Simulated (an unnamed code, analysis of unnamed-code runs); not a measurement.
# V_S (site 2) in Li9S3N (Pm-3m): configuration coordinates and capture (+1/0), part 2 of 3

How strongly does a change of charge at V_S (site 2) couple to the lattice of Li9S3N (Pm-3m)? We take a cell of 104 host atoms with 1 S taken out, with the states relaxed beforehand.

unnamed code; plane-wave PAW DFT, PBEsol; two charge states of a defect supercell on the line between their minima, with what follows for optical transitions and capture.

So far. Step 3 (Single points along the line): On a common scale the upper curve is charge +1 with an electron at the conduction bottom, so its minimum is set 1.22 eV (gap less level) over that of charge 0.

### Step 4. The curves put together

Each curve is fitted by a parabola E = ½ Ω² Q² through its own minimum; ħΩ is the phonon energy of the one effective mode and S = relaxation energy / ħΩ its Huang–Rhys factor.

ΔQ = 1.076 amu½ Å, ΔR = 0.374 Å, so the mode's mass is 8.3 amu.

```csv
state,ħΩ (meV),relaxation energy (eV),S,largest miss of the parabola (meV)
"charge +1, moment 1",44.1,0.266,6.02,27.1
charge 0,38.7,0.220,5.68,49.4
```

The fit is rough: for the upper state it misses by up to 27 meV, the two points next to the minimum give ħΩ = 43 meV, and relaxation energy and ΔQ alone give 44 meV; for the lower state it misses by up to 49 meV, the two points next to the minimum give ħΩ = 42 meV, and relaxation energy and ΔQ alone give 40 meV.

Move from the lower to the upper state's minimum by atom:

```csv
atom,x (Å),y (Å),z (Å),size
Li1,0.075,-0.074,-0.050,0.117
Li15,-0.073,-0.074,0.050,0.115
Li3,0.073,0.072,-0.049,0.114
Li8,-0.070,0.074,-0.048,0.113
Li9,-0.071,-0.071,-0.045,0.110
Li17,-0.072,0.069,0.046,0.110
Li19,0.070,0.071,0.045,0.109
Li18,0.068,-0.069,0.044,0.106
Li20,-0.001,0.002,0.056,0.056
Li7,0.000,-0.004,-0.055,0.055
Li34,-0.003,0.038,0.006,0.039
Li60,0.038,-0.001,0.006,0.038
```

### Step 5. Vertical changes of charge, corrected

In an optical transition the ions can't follow, so only the electrons screen the change of charge; place-levels corrects the end points with that in mind.

Input file cc1.vertical.yaml:

```yaml
host:
  run: host.point.run
  levels_from: { run: edges.point.run }
states: [qp1_M1.point.run, q0.point.run]
geometry_from:
  qp1_M1.point.run: qp1_M1.relax_smeared.run
  q0.point.run: q0.relax_smeared.run
  host.point.run: host.relax.run
  cc1.qp1_M1.l1.run: qp1_M1.relax_smeared.run
  cc1.q0.l0.run: q0.relax_smeared.run
chemical_potentials:
  S:
    energy: -884.879081
    dataset: "<sha256 of the dataset>"
epsilon: 4.54
static_epsilon: 11.18
vertical:
  - { from: cc1.qp1_M1.l1.run, to: cc1.q0.l1.run, alignment: { sites: { defect_position: [0.25, 0.25, 0.5] } } }
  - { from: cc1.q0.l0.run, to: cc1.qp1_M1.l0.run, alignment: { sites: { defect_position: [0.25, 0.25, 0.5] } } }
```

Launch:

```
$ dft place-levels cc1.vertical.yaml -- --threads 4 --pin off --max-ram 7536MiB
```

Numbers of over 12 decimals in the logs are rounded to 6 here.

The log of the run:

```text
[...]
(+1/0) 1.148 eV above the valence edge, 1.217 eV under the conduction edge
formation energy of charge +1: +3.224 eV with the Fermi level at the valence edge
formation energy of charge 0: +4.372 eV with the Fermi level at the valence edge
vertical +1 to 0: -0.783 eV against the conduction edge, +1.582 eV against the valence edge
  from vertical[0].from (cc1.qp1_M1.l1.run) to vertical[0].to (cc1.q0.l1.run): correction +0.206 eV (with +0.000 eV of the moments' energy among images, +0.000 omitted), at epsilon 4.54, the first's at 11.18; [...]
  one-particle level at charge +1: +1.311 eV over the valence edge, correction -0.155 eV
  of that level: its mesh has one k-point along a cell vector, or a list of points, so that it can be tenths of an eV off: output.eigenstates.nscf_kmesh removes part of the error, and two divisions an axis in kpoints.mp_grid remove most of it
  one-particle level at charge 0: +1.935 eV over the valence edge, correction +0.567 eV
[...]
vertical 0 to +1: +1.691 eV against the conduction edge, -0.674 eV against the valence edge
[...]
charge 0: +0.000 eV for its dipole among its images, +0.000 omitted
  of states[0] (qp1_M1.point.run): how wide its charge is, is not read beside other atoms or cores, and a band state would take no correction. [...]
  of states[1] (q0.point.run): its only k-point is the zone centre, where a defect's energies can be off by tenths of an eV or more: see "From the zone centre to a mesh" in the quickstart
  of vertical[0].from (cc1.qp1_M1.l1.run): its only k-point is the zone centre, where a defect's energies can be off by tenths of an eV or more: see "From the zone centre to a mesh" in the quickstart
  of vertical[0].to (cc1.q0.l1.run): its only k-point is the zone centre, where a defect's energies can be off by tenths of an eV or more: see "From the zone centre to a mesh" in the quickstart
  of vertical[1].from (cc1.q0.l0.run): its only k-point is the zone centre, where a defect's energies can be off by tenths of an eV or more: see "From the zone centre to a mesh" in the quickstart
  of vertical[1].to (cc1.qp1_M1.l0.run): its only k-point is the zone centre, where a defect's energies can be off by tenths of an eV or more: see "From the zone centre to a mesh" in the quickstart
```

Elapsed: 0.47 s, on 4 threads of Arm Neoverse V1, shared host.

Vertical changes of charge, corrected (eV). The first two columns give the cost with the electron taken from or given to that edge; the vertical level is the first column, with its sign turned where an electron leaves. One-particle levels count from the valence top, with their correction in brackets; a star marks one that the program finds not clear of the host's bands.

```
charges  cost, electron at the valence top  cost, electron at the conduction bottom  correction  one-particle level, first charge  second charge
+1 to 0                               1.58                                    -0.78        0.21                      1.31 (-0.15)   1.94 (+0.57)
0 to +1                              -0.67                                     1.69        0.22                      1.13 (+0.16)   0.34 (-0.59)
```

### Step 6. Orbitals for the electron–phonon coupling

The coupling needs overlaps of orbitals at neighbouring structures, which the program takes from norm-conserving runs with a tight threshold. They are made at the minimum of charge 0, the less charged state, and at four steps along the line, two short and two twice as long. The cutoff is set under the files' recommended 1143 eV to save time; its effect on the coupling is not tested here.

The input cc1.nc0/input.yaml has the atoms of cc1.q0.l0/input.yaml; these sections differ:

```yaml
crystal:
  symmetry: { detect: false }
basis:
  xc_grid: 2
  ecutwfc: 820
hamiltonian:
  xc: pbesol
  pseudopotentials: { kind: nc }
scf:
  occupations: { method: fermi_dirac, width: 0.01 }
  max_iter: 120
  lower_state_search: "off"
  n_extra_bands: 72
  convergence: { dr2_threshold: "1.0e-12 eV" }
output:
  orbitals: { bands: [v30, c30], seedname: "../cc1.nc0" }
  eigenstates: { localisation: true }
checkpoint:
  write: "../cc1.nc0.run"
  compress: false
  write_wavefunctions: true
  write_every: 100000
```

Left out against it: crystal.host.

Launch:

```
$ dft run input.yaml --threads 4 --pin off --max-ram 7536MiB --backend cpu --events-out ev --progress --plain --runs-dir out
```

The log of the run:

```text
[...]
Warning: basis.ecutwfc = 820 eV is below the records' recommended 1142.878222 eV, and the density's cutoff is lower with it unless basis.ecutrho_ratio is high enough to keep the records' density cutoff: compare with a run at a higher cutoff
[...]
Crystal: 103 atoms, lattice volume = 1298.402 Å³
Basis set: ecut = 820 eV, 68999 PW (Γ), exchange–correlation on 216×216×216 points (8 copies of the dense FFT grid, shifted against one another)
Bands: 269, of which v1, the nominal top of the filled ones, is band 197 counted from 1 (196 counted from 0)
Symmetry: 1 space group operations
k-points: 1
[...]
SCF iter   1: F=—  HF=-23282.117253 eV  |F-HF|=—  |Δ(HF+E_count)|=         —  Δρ=4.63e-2  dr2=5.31e1  ethr=3.10e-3  ⟨swp⟩=7.0  Hψ=1233  notcnv=0  defer=46
[...]
SCF iter  17: F=-23266.431262 eV  HF=-23266.431262 eV  |F-HF|=1.09e-11  |Δ(HF+E_count)|=  1.46e-11  Δρ=6.29e-9  dr2=6.49e-13  ethr=1.00e-12  ⟨swp⟩=27.0  Hψ=2643  notcnv=0
Converged-ψ floor refinement (derivative, response, wavefunction or occupation consumer): ⟨swp⟩=12.0  Hψ=1039  notcnv=0
SCF 1 converged in 17 iterations: F = -23266.431262 eV  dr2 = 6.49e-13
SCF converged after 17 iterations
Free energy (F): -23266.431262 eV
[...]
Internal energy: -23266.431262 eV  (E = F + TS)
E sigma→0 (E₀):  -23266.431262 eV
Fermi energy:    5.237718 eV
[...]
--- Band table (eV) ---
[...]
```

The job ended after 46 s (4 threads; peak memory 2.7 GiB; 3 min of CPU time).

Levels next to the filling edge (bands from 0):

```csv
spin,band,energy (eV),occupation,spread over (atoms)
both,191,3.323,2.00,16.0
both,192,3.334,2.00,20.2
both,193,3.411,2.00,25.1
both,194,3.432,2.00,20.6
both,195,3.433,2.00,20.6
both,196,4.590,2.00,19.3
both,197,5.885,0.00,86.6
both,198,5.988,0.00,89.8
both,199,6.488,0.00,64.4
both,200,7.101,0.00,16.3
both,201,7.129,0.00,36.1
```

The displaced runs:

```
Q (amu½ Å)    outcome  energy less the first (meV)  time
   -0.2768  converged                        16.24  42 s
   -0.1384  converged                         4.06  42 s
    0.1384  converged                         3.86  45 s
    0.2768  converged                        15.40  44 s
```

### Step 7. The coupling

The slope of the matrix element between the defect level and the band-edge states, along the line, is the coupling that drives capture.

Input file cc1.yaml:

```yaml
reference: cc1.nc0.orbitals
displaced: [cc1.nc1.orbitals, cc1.nc2.orbitals, cc1.nc3.orbitals, cc1.nc4.orbitals]
states: [v8, c8]
```

Launch:

```
$ dft overlap-orbitals cc1.yaml
```

The log of the run:

```text
5 exports of 60 bands, 1 k-points, 1 spin channels
  cc1.nc1.orbitals: displacement 0.0961 Å, of one atom 0.0300 Å at most, of the centre of mass 0.0000 Å (removed); Q -0.27676 amu^1/2 Å
[...]
electron–phonon couplings W at the reference, in eV/(amu^1/2 Å), by a polynomial of degree 3 in Q (geometries fitted: 4); the fit error is an estimate, the difference from a quadratic fit; collinearity error 3.3e-8
k-point 0 (0.0000, 0.0000, 0.0000)
  state  energy (eV)  occupation  completeness       dE/dQ
  v8          3.1722      2.0000      0.999937     0.00390
  v7          3.3228      2.0000      0.999959    -0.01859
  v6          3.3231      2.0000      0.999960    -0.01892
  v5          3.3337      2.0000      0.999952    -0.02429
  v4          3.4114      2.0000      0.999940    -0.02445
  v3          3.4324      2.0000      0.999945    -0.02026
  v2          3.4325      2.0000      0.999945    -0.02022
  v1          4.5900      2.0000      0.999613     0.42441
  c1          5.8854      0.0000      0.999910    -0.00258
  c2          5.9882      0.0000      0.999945     0.01031
  c3          6.4880      0.0000      0.999793    -0.01040
  c4          7.1015      0.0000      0.999257     0.34663
  c5          7.1291      0.0000      0.999649     0.20324
  c6          7.1294      0.0000      0.999650     0.20261
  c7          7.2021      0.0000      0.999907    -0.03446
  c8          7.4444      0.0000      0.999929    -0.04220
  pair         difference (eV)         |W| |W corrected|   fit error   |W| (eV per Å of the norm)  derivative coupling of corrected W (1/(amu^1/2 Å))
  v1 c2                 1.3982    0.142378      0.142284    0.000115                     0.410103             0.101764
[...]
c7 c8                 0.2424    0.014525      0.014501    0.000039                     0.041839             0.059834
[...]
largest fit error between levels: 0.000265 eV/(amu^1/2 Å)
written to cc1.orbital_overlaps
```

Elapsed: 0.49 s, on 4 threads.

W = d⟨defect|H|band⟩/dQ in eV amu⁻½ Å⁻¹, root mean square over the states named: the first spread-out states under and over the defect level, with partners within 0.06 eV, five at most; they need not be the host's band edges:

```
 carrier  spin  defect level  edge states     |W|  |W| with the projectors' correction  fit error  slope of the defect level (same unit)
    hole  both            v1     v2 v3 v4  2.5e-4                               2.5e-4     7.1e-7                                  0.424
electron  both            v1           c1  3.7e-5                               3.5e-5     4.2e-7                                  0.424
```

The largest couplings of the defect level to single states of the window: c2 (+1.40 eV) 0.14, c7 (+2.61 eV) 0.053, c8 (+2.85 eV) 0.027, c3 (+1.90 eV) 0.019, c4 (+2.51 eV) 8.2e-4.

### Step 8. Masses of the carriers

A charged centre draws or repels the carrier, by a factor that depends on its mass.

Input file masses/input.yaml:

```yaml
crystal:
  lattice:
    - [5.4547280184, 0.0, 0.0]
    - [0.0, 5.4547280184, 0.0]
    - [0.0, 0.0, 5.4547280184]
  atoms:
    - { symbol: Li, position: [0.7830372633, 0.2169627367, 0.7830372633] }
    - { symbol: Li, position: [0.2169627367, 0.2169627367, 0.2169627367] }
    - { symbol: Li, position: [0.7830372633, 0.7830372633, 0.7830372633] }
    - { symbol: Li, position: [0.2169627367, 0.7830372633, 0.2169627367] }
    - { symbol: Li, position: [0.7830372633, 0.2169627367, 0.2169627367] }
    - { symbol: Li, position: [0.7830372633, 0.7830372633, 0.2169627367] }
    - { symbol: Li, position: [0.5, 0.5, 0.5] }
    - { symbol: Li, position: [0.2169627367, 0.7830372633, 0.7830372633] }
    - { symbol: Li, position: [0.2169627367, 0.2169627367, 0.7830372633] }
    - { symbol: S, position: [0.5, 0.5, 0.0] }
    - { symbol: S, position: [0.0, 0.5, 0.5] }
    - { symbol: S, position: [0.5, 0.0, 0.5] }
    - { symbol: "N", position: [0.0, 0.0, 0.0] }
basis:
  ecutwfc: 420
  xc_grid: 2
hamiltonian:
  xc: pbesol
kpoints:
  mp_grid: { grid: [5, 5, 5] }
scf:
  occupations: { method: fixed }
  n_extra_bands: 6
  self_checks: high
output:
  eigenstates:
    kpoints:
      - [0.0, 0.0, 0.0]
      - [0.02604441, 0.0, 0.0]
      - [-0.02604441, 0.0, 0.0]
      - [0.0, 0.02604441, 0.0]
      - [0.0, -0.02604441, 0.0]
      - [0.0, 0.0, 0.02604441]
      - [0.0, 0.0, -0.02604441]
      - [0.0, 0.0, 0.0]
      - [0.02604441, 0.0, 0.0]
      - [-0.02604441, 0.0, 0.0]
      - [0.0, 0.02604441, 0.0]
      - [0.0, -0.02604441, 0.0]
      - [0.0, 0.0, 0.02604441]
      - [0.0, 0.0, -0.02604441]
checkpoint:
  read: "../edges.run"
```

Launch:

```
$ dft run input.yaml --threads 4 --pin off --max-ram 7536MiB --backend cpu --events-out ev --progress --plain --runs-dir out
```

The log of the run:

```text
[...]
Crystal: 13 atoms, lattice volume = 162.300 Å³
Basis set: ecut = 420 eV, 3191 PW (Γ), exchange–correlation on 80×80×80 points (8 copies of the dense FFT grid, shifted against one another)
Bands: 31, of which v1, the nominal top of the filled ones, is band 25 counted from 1 (24 counted from 0)
Symmetry: 48 space group operations
[...]
k-points: 10 of 125
[...]
SCF 1 converged in 2 iterations: F = -4874.003882 eV  dr2 = 1.27e-9
[...]
NSCF: frozen V_eff on 14 k-points
SCF converged after 2 iterations
Free energy (F): -4874.003882 eV
[...]
Internal energy: -4874.003882 eV  (E = F + TS)
E sigma→0 (E₀):  -4874.003882 eV
Fermi energy:    3.685137 eV
[...]
--- Band table (eV; the first three rows and the last of 10) ---
[...]
[... further k-points left out ...]
```

Run time: 1.3 s. Hardware: 4 threads; peak memory 0.46 GiB.

Second differences of the edge levels at 0.03 Å⁻¹, averaged as inverse masses over directions and degenerate bands, give 0.37 mₑ for electrons and 0.96 mₑ for holes (no spin–orbit coupling). They enter the Sommerfeld factor and the thermal velocity alone.

(Part 2 of 3 ends here.)

[Logs are printed without paths, hosts, clocks, repeated set-up lines and the standing remarks that a program may print on its own settings, such as how far it seeks lower states.]

[Hosts, paths, dates, database ids (printed as entryN), source tags and the programs' standing remarks are cut or masked in the printed files.]

[For some hosts the program warned that the k-mesh of the response run may be too coarse for force constants and the static dielectric constant; such warnings are not shown here.]
